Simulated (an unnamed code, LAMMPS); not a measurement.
**Liquid dimethyl carbonate at 300 K (108 atoms): cost and accuracy of settings**

One fixed geometry of liquid dimethyl carbonate at 300 K (108 atoms) is solved on a ladder of settings. A setting counts as converged where the r.m.s. difference of forces stays under 1 % of the r.m.s. force.

Method: Kohn-Sham DFT, PBE+D4, PAW (set soft_2), plane waves, in the unnamed code.

This is a report of a sequence of runs, with most program output left out.

## Step 1: The starting structure

The cell holds 108 atoms: 27 C, 27 O and 54 H. Cell: a = 10.785 Å, b = 10.785 Å, c = 10.785 Å, α = 90.0°, β = 90.0°, γ = 90.0°. 9 dimethyl carbonate placed at random, at 1.07 g/cm³; overlaps pushed apart, then 10 ps at 400 K with MMFF94 bonds, angles, torsions, charges and radii (Halgren, J. Comput. Chem. 17, 490 (1996)) in harmonic and 12-6 forms. Snapshot after 20 ps at 300 K and fixed volume. The starting density is a measured one.

Limits known from the start: The network of contacts between molecules at the start is that of the classical potential that made the cell, and needn't be the one that DFT or experiment would give. Sampling is at Γ alone, for a cell whose shortest periodic width is 11 Å.

## Step 2: The classical run that made the cell

A classical potential supplies the starting structure, since it reaches far longer times than DFT.

This step: classical MD, MMFF94 bonds, angles, torsions, charges and radii (Halgren, J. Comput. Chem. 17, 490 (1996)) in harmonic and 12-6 forms (LAMMPS 22 Jul 2025 - Update 4).

Contents of in.lmp:

```
# liquid dimethyl carbonate
units real
atom_style full
boundary p p p
bond_style harmonic
angle_style harmonic
dihedral_style opls
improper_style harmonic
special_bonds lj 0 0 0.5 coul 0 0 0.75
read_data data.lmp
neigh_modify delay 0 every 1 check yes one 4000
comm_modify cutoff 12.0
timestep 0.5
thermo_style custom step time temp pe press density
thermo_modify norm yes
# push overlapping molecules apart
pair_style soft 2.6
pair_coeff * * 0.0
variable a equal ramp(1,60)
fix ad all adapt 1 pair soft a * * v_a
velocity all create 400 84824 mom yes dist gaussian
fix lim all nve/limit 0.03
fix lan all langevin 400 400 50 84825 zero yes
thermo 1000
run 3000 post no
unfix ad
pair_style lj/cut/coul/long 9.0
pair_modify mix arithmetic tail yes
pair_coeff 1 1 0.0678 3.3680   # C
pair_coeff 2 2 0.0763 3.0430   # O
pair_coeff 3 3 0.0678 3.4070   # C
pair_coeff 4 4 0.0763 2.9870   # O
pair_coeff 5 5 0.0216 2.5400   # H
kspace_style pppm 1.0e-4
# [... 17 lines left out ...]
compute msd all msd com yes
thermo 5000
fix md all nvt temp 300 300 100
run 20000 post no
print "== T300: mean square displacement over the hold $(c_msd[4]:%.2f) A^2"
unfix md
uncompute msd
write_dump all custom T300.dump id type xs ys zs modify sort id
```

Started as:

```bash
> lmp -in in.lmp -log none -nocite
```

The input also reads data.lmp (atoms, bonds and types; not printed here).

## Step 3: Plane-wave single point

This run is the reference for what follows, at a cutoff of 420 eV.

Contents of input.yaml:

```yaml
crystal:
  lattice:
    - [10.78542, 0.0, 0.0]
    - [0.0, 10.78542, 0.0]
    - [0.0, 0.0, 10.78542]
  atoms:
    - { symbol: C, position: [0.86534, 0.1232, 0.71222] }
    - { symbol: O, position: [0.80217, 0.13494, 0.83102] }
    - { symbol: C, position: [0.7561, 0.02363, 0.86591] }
    - { symbol: O, position: [0.77639, 0.92646, 0.81591] }
    - { symbol: O, position: [0.69196, 0.04489, 0.97008] }
    - { symbol: C, position: [0.65372, 0.93719, 0.03303] }
    - { symbol: H, position: [0.92734, 0.20807, 0.71963] }
    - { symbol: H, position: [0.79923, 0.12247, 0.63361] }
    - { symbol: H, position: [0.92628, 0.04057, 0.70929] }
    - { symbol: H, position: [0.73356, 0.88122, 0.04803] }
    - { symbol: H, position: [0.60605, 0.94344, 0.12267] }
    - { symbol: H, position: [0.5877, 0.89067, 0.97945] }
    - { symbol: C, position: [0.34563, 0.20015, 0.18643] }
    - { symbol: O, position: [0.25984, 0.18747, 0.0824] }
    - { symbol: C, position: [0.18776, 0.08575, 0.09874] }
    - { symbol: O, position: [0.2014, 0.02162, 0.19015] }
    - { symbol: O, position: [0.10369, 0.07016, 0.00352] }
    - { symbol: C, position: [0.05789, 0.94965, 0.01492] }
    - { symbol: H, position: [0.40207, 0.28264, 0.17055] }
    - { symbol: H, position: [0.4184, 0.1286, 0.18731] }
    - { symbol: H, position: [0.29747, 0.20588, 0.27099] }
    - { symbol: H, position: [0.99597, 0.93317, 0.93043] }
    - { symbol: H, position: [0.13649, 0.88825, 0.01412] }
    - { symbol: H, position: [0.00951, 0.94728, 0.09756] }
    - { symbol: C, position: [0.95487, 0.63772, 0.04358] }
    - { symbol: O, position: [0.91768, 0.71784, 0.13715] }
    - { symbol: C, position: [0.96015, 0.66768, 0.25258] }
    - { symbol: O, position: [0.01558, 0.5659, 0.26346] }
    - { symbol: O, position: [0.9335, 0.74695, 0.34399] }
    - { symbol: C, position: [0.95407, 0.69678, 0.45867] }
    - { symbol: H, position: [0.93048, 0.53944, 0.06241] }
    - { symbol: H, position: [0.05347, 0.65389, 0.02479] }
    - { symbol: H, position: [0.89958, 0.66712, 0.96061] }
    - { symbol: H, position: [0.91742, 0.59754, 0.46756] }
    - { symbol: H, position: [0.0512, 0.68451, 0.47035] }
    - { symbol: H, position: [0.91033, 0.75634, 0.52752] }
    - { symbol: C, position: [0.66145, 0.40521, 0.42466] }
    - { symbol: O, position: [0.56126, 0.43707, 0.33659] }
    - { symbol: C, position: [0.58762, 0.546, 0.28024] }
    - { symbol: O, position: [0.67315, 0.61644, 0.30914] }
    - { symbol: O, position: [0.5085, 0.55172, 0.18408] }
    - { symbol: C, position: [0.55708, 0.63974, 0.09108] }
    - { symbol: H, position: [0.74801, 0.41648, 0.37185] }
    - { symbol: H, position: [0.65856, 0.31222, 0.45336] }
    - { symbol: H, position: [0.64506, 0.46689, 0.50064] }
    - { symbol: H, position: [0.5443, 0.59921, 0.00511] }
    - { symbol: H, position: [0.51027, 0.72838, 0.10052] }
    - { symbol: H, position: [0.65527, 0.65654, 0.09425] }
    - { symbol: C, position: [0.43793, 0.10654, 0.70004] }
    - { symbol: O, position: [0.41767, 0.19073, 0.60191] }
    - { symbol: C, position: [0.30159, 0.19607, 0.57424] }
    - { symbol: O, position: [0.22401, 0.11805, 0.60157] }
    - { symbol: O, position: [0.2775, 0.30163, 0.51097] }
    - { symbol: C, position: [0.14942, 0.3227, 0.48839] }
    - { symbol: H, position: [0.5382, 0.09249, 0.72794] }
    - { symbol: H, position: [0.41236, 0.01666, 0.66886] }
    - { symbol: H, position: [0.37811, 0.13035, 0.78048] }
    - { symbol: H, position: [0.07794, 0.27439, 0.54546] }
    - { symbol: H, position: [0.13203, 0.42572, 0.49522] }
    - { symbol: H, position: [0.12938, 0.29676, 0.3961] }
    - { symbol: C, position: [0.31316, 0.79324, 0.32239] }
    - { symbol: O, position: [0.33523, 0.69526, 0.41543] }
    - { symbol: C, position: [0.42858, 0.73071, 0.49878] }
    - { symbol: O, position: [0.49315, 0.82653, 0.49655] }
    - { symbol: O, position: [0.44869, 0.6375, 0.58716] }
    - { symbol: C, position: [0.54765, 0.65662, 0.66944] }
    - { symbol: H, position: [0.39844, 0.82332, 0.27504] }
    - { symbol: H, position: [0.26532, 0.87163, 0.37041] }
    - { symbol: H, position: [0.24637, 0.76984, 0.25542] }
    - { symbol: H, position: [0.52892, 0.59223, 0.74048] }
    - { symbol: H, position: [0.63003, 0.61923, 0.61469] }
    - { symbol: H, position: [0.5494, 0.7516, 0.70544] }
    - { symbol: C, position: [0.74909, 0.98702, 0.44944] }
    - { symbol: O, position: [0.85152, 0.05052, 0.39155] }
    - { symbol: C, position: [0.81352, 0.13456, 0.30801] }
    - { symbol: O, position: [0.71207, 0.13554, 0.25504] }
    - { symbol: O, position: [0.90321, 0.20825, 0.28046] }
    - { symbol: C, position: [0.88957, 0.2687, 0.16225] }
    [... 24 atom lines left out ...]
    - { symbol: H, position: [0.87786, 0.55174, 0.65974] }
    - { symbol: H, position: [0.93098, 0.45874, 0.78972] }
    - { symbol: H, position: [0.82656, 0.58762, 0.8087] }
    - { symbol: H, position: [0.50222, 0.20023, 0.95364] }
    - { symbol: H, position: [0.63173, 0.26677, 0.0265] }
    - { symbol: H, position: [0.48086, 0.3569, 0.99859] }
kpoints:
  mp_grid: { grid: [1, 1, 1] }
hamiltonian:
  xc: pbe
  dispersion: d4
scf:
  occupations: { method: gaussian, width: 0.025 }
output:
  forces: true
  stress: true
  populations: intrinsic
  dos:
    method: { smearing: { sigma: 0.1 } }
    de: 0.1
    projected: { site_lists: { C: [C], H: [H], O: [O] } }
  eigenvalues: true
  write_density: true
  write_potential: true
  volumetric_format: npy
```

Started as:

```bash
> dft run input.yaml --threads 4 --pin off --max-ram 8192MiB --backend cpu --events-out ev --progress --plain --runs-dir out
```

It took 9 s on 4 threads of Intel Xeon Platinum 8488C (Sapphire Rapids), shared host; peak memory 1.4 GiB.

The program notes that the exchange-correlation potential is rough where the density is thin.

Read from the output:

| Item | Value |
| --- | --- |
| free energy | -22945.6925 eV |
| free energy per atom | -212.4601 eV/atom |
| SCF cycles | 10 |
| pressure | 0.5802 GPa |
| r.m.s. force component | 0.9843 eV/Å |
| longest force | 3.848 eV/Å |
| Fermi energy | 0.8613 eV |
| gap (highest filled to lowest empty level) | 5.329 eV |

The r.m.s. force component of 0.98 eV/Å and the pressure of 0.58 GPa set the scale for the differences below.

## Step 4: Support functions high

With localised support functions most steps grow linearly with size, though the diagonalisation grows faster unless the density matrix is cut; this run measures error and cost at this size.

This step: Kohn-Sham DFT, PBE+D4, PAW (set soft_2), localised support functions (high) (unnamed code).

input.yaml, the sections that differ from step 3:

```yaml
scf:
  occupations: { method: gaussian, width: 0.025 }
  eigensolver: { kind: { support_functions: { accuracy: high } } }
  max_iter: 150
output:
  forces: true
  stress: true
  populations: true
  dos:
    method: { smearing: { sigma: 0.15 } }
    de: 0.1
    projected: { site_lists: { C: [C], H: [H], O: [O] } }
  eigenvalues: true
# crystal, kpoints, hamiltonian: as in step 3
```

Elapsed: 4.5 s, on 4 threads; peak memory 0.56 GiB.

The run ended with an error.

The program's message: “Error: memory limit exceeded: the `scf loop` phase needs 8.75 GiB against the run's memory maximum of 8.00 GiB; largest carriers: support functions 6.05 GiB, kept support functions 0.97 GiB, density m …”

The refusal is over memory: the job needs 8.75 GiB where 8.00 GiB were allowed.

## Step 5: Support functions high

After the refusal for memory the run is tried again with basis.xc_grid typed, in the hope of saving memory. Against the reference, the basis becomes support functions and the exchange-correlation grid changes.

Changes to input.yaml since step 4:

```diff
@@ -25 +25,3 @@
   eigenvalues: true
+basis:
+  xc_grid: 1
```

Wall time 4.5 s (4 threads); peak memory 0.62 GiB.

The run ended with an error.

The program's message: “Error: memory limit exceeded: the `scf loop` phase needs 8.71 GiB against the run's memory maximum of 8.00 GiB; largest carriers: support functions 6.05 GiB, kept support functions 0.97 GiB, density m …”

The refusal is over memory: the job needs 8.71 GiB where 8.00 GiB were allowed.

## Step 6: Functional RPBE+D4

This functional strengthens the gradient correction of exchange, which tends to weaken binding against PBE. Besides, the parameters of the dispersion term change with the functional.

This step: Kohn-Sham DFT, RPBE+D4, PAW (set soft_2), plane waves (unnamed code).

input.yaml, the sections that differ from step 5:

```yaml
hamiltonian:
  xc: rpbe
  dispersion: d4
scf:
  occupations: { method: gaussian, width: 0.025 }
output:
  forces: true
  stress: true
  populations: true
  dos:
    method: { smearing: { sigma: 0.1 } }
    de: 0.1
    projected: { site_lists: { C: [C], H: [H], O: [O] } }
  eigenvalues: true
# crystal, kpoints: as in step 5
# basis: removed
```

Elapsed: 8.8 s, on 4 threads; peak memory 1.4 GiB.

Forces differ from the reference by 98 meV/Å r.m.s., 10.0 % of their size; the pressure by +0.72 GPa and the gap by +0.030 eV.

## Step 7: Functional PBEsol+D4

PBEsol restores the gradient expansion of exchange for slowly varying densities and usually gives shorter bonds in solids than PBE. Besides, the parameters of the dispersion term change with the functional.

This step: Kohn-Sham DFT, PBEsol+D4, PAW (set soft_2), plane waves (unnamed code).

Changes to input.yaml since step 6:

```diff
@@ -10,3 +10,3 @@
 hamiltonian:
-  xc: rpbe
+  xc: pbesol
   dispersion: d4
```

Run time: 8.8 s. Hardware: 4 threads; peak memory 1.4 GiB; 32 s of CPU time.

Forces differ from the reference by 144 meV/Å r.m.s., 15 % of their size; the pressure by -0.69 GPa and the gap by +0.050 eV.

## Step 8: Dispersion D3(BJ)

One dispersion term is swapped for another; the reference holds D4. Such a term doesn't depend on the density, so the levels stay.

This step: Kohn-Sham DFT, PBE+D3(BJ), PAW (set soft_2), plane waves (unnamed code).

Changes to input.yaml since step 7:

```diff
@@ -10,4 +10,4 @@
 hamiltonian:
-  xc: pbesol
-  dispersion: d4
+  xc: pbe
+  dispersion: d3bj
 scf:
@@ -19,3 +19,3 @@
   dos:
-    method: { smearing: { sigma: 0.1 } }
+    method: { smearing: { sigma: 0.08 } }
     de: 0.1
```

Run time: 7.5 s. Hardware: 4 threads; peak memory 1.4 GiB.

Forces differ from the reference by 4.1 meV/Å r.m.s., 0.42 % of their size; the pressure by -0.024 GPa.

## Step 9: Support functions medium

With localised support functions most steps grow linearly with size, though the diagonalisation grows faster unless the density matrix is cut; this run measures error and cost at this size. Besides, the program derives a nominal cutoff of 464 eV for this run, against the reference's 420.

This step: Kohn-Sham DFT, PBE+D4, PAW (set soft_2), localised support functions (medium) (unnamed code).

input.yaml, the sections that differ from step 8:

```yaml
hamiltonian:
  xc: pbe
  dispersion: d4
scf:
  occupations: { method: gaussian, width: 0.025 }
  eigensolver: { kind: { support_functions: { accuracy: medium } } }
  max_iter: 150
output:
  forces: true
  stress: true
  populations: true
  dos:
    method: { smearing: { sigma: 0.1 } }
    de: 0.1
    projected: { site_lists: { C: [C], H: [H], O: [O] } }
  eigenvalues: true
# crystal, kpoints: as in step 8
```

Wall time 78 s (4 threads); peak memory 2.4 GiB; 4.9 min of CPU time.

The program notes that the band table was not solved further than the SCF left it and it switched symmetry off.

Keys that differ from the reference: support_functions.accuracy = "medium" and scf.max_iter = 150.

Forces differ from the reference by 6.1 meV/Å r.m.s., 0.62 % of their size, within a tolerance of 1 %; the energy by -4.8 meV/atom and the pressure by -0.034 GPa. It took 78 s and 14 cycles; the reference's time can't be set against it, since the two runs asked for unlike analyses.

## Step 10: Cutoff 250 eV

A lower cutoff means fewer plane waves; the question is what that does to the forces. It goes from 420 to 250 eV.

This step: Kohn-Sham DFT, PBE+D4, PAW (set soft_2), plane waves (unnamed code).

Changes to input.yaml since step 9:

```diff
@@ -14,4 +14,2 @@
   occupations: { method: gaussian, width: 0.025 }
-  eigensolver: { kind: { support_functions: { accuracy: medium } } }
-  max_iter: 150
 output:
@@ -25 +23,3 @@
   eigenvalues: true
+basis:
+  ecutwfc: "250 eV"
```

Run time: 5.2 s. Hardware: 4 threads; peak memory 0.84 GiB; 19 s of CPU time.

The program notes that the cutoff lies under the one recommended for these potentials.

Forces differ from the reference by 378 meV/Å r.m.s., 38 % of their size, far over a tolerance of 1 %; the energy by +697 meV/atom, the pressure by +2.1 GPa and the gap by -0.078 eV. The setting is coarser than the default on purpose.

## Step 11: With basis.ecutwfc = "550 eV"

Changed here: basis.ecutwfc = "550 eV".

input.yaml, the sections that differ from step 10:

```yaml
kpoints:
  mp_grid: { grid: [1, 1, 1], shift: [0.0, 0.0, 0.0] }
output:
  forces: true
  stress: true
  populations: intrinsic
  dos:
    method: { smearing: { sigma: 0.1 } }
    de: 0.1
    projected: { site_lists: { C: [C], H: [H], O: [O] } }
  eigenvalues: true
basis:
  ecutwfc: "550 eV"
# crystal, hamiltonian, scf: as in step 10
```

Elapsed: 11 s, on 4 threads; peak memory 2 GiB.

Forces differ from the reference by 4.9 meV/Å r.m.s., 0.49 % of their size, within a tolerance of 1 %; the energy by -3.7 meV/atom and the pressure by -0.025 GPa.

Runs without a result: support functions high (refused); support functions high (refused).

## Step 12: All settings compared

Differences are against the plane-wave reference (Kohn-Sham DFT, PBE+D4, PAW (set soft_2), plane waves), whose r.m.s. force component is 0.984 eV/Å. Energies are set beside the reference only for runs with its functional, potentials and electron count. The program adds a Pulay correction for the finite basis to its stress, so pressure follows the cutoff otherwise than in a code without one. Times are for 4 threads of Intel Xeon Platinum 8488C (Sapphire Rapids), shared host. The reference's time includes grids, which some other runs skip.

```csv
run,"Δ force, r.m.s. (meV/Å)",share of r.m.s. force (%),Δ energy (meV/atom),Δ pressure (GPa),Δ gap (eV),cycles,time,host memory (GiB)
reference,-,-,-,-,-,10,9 s,1.4
functional RPBE+D4,98.1,9.97,-,0.718,0.0299,10,8.8 s,1.4
functional PBEsol+D4,144,14.6,-,-0.689,0.0504,10,8.8 s,1.4
dispersion D3(BJ),4.14,0.420,-,-0.024,0,10,7.5 s,1.4
support functions medium,6.12,0.621,-4.85,-0.0337,4.0e-4,14,78 s,2.4
cutoff 250 eV,378,38.4,697,2.10,-0.0776,11,5.2 s,0.84
basis.ecutwfc = "550 eV",4.87,0.494,-3.66,-0.0253,7.0e-4,10,11 s,2.0
```

[end of part 1 of 2]

[Logs are printed without paths, hosts, clocks, repeated set-up lines and the standing remarks that a program may print on its own settings, such as how far it seeks lower states.]

[Hosts, paths, dates, database ids (printed as entryN), source tags and the programs' standing remarks are cut or masked in the printed files.]

[The MMFF94 radii named for the starting cell were scaled by 0.96; in molecules described by MMFF94, hydrogen bound to N, O or S took a small fixed 12-6 site in their place.]
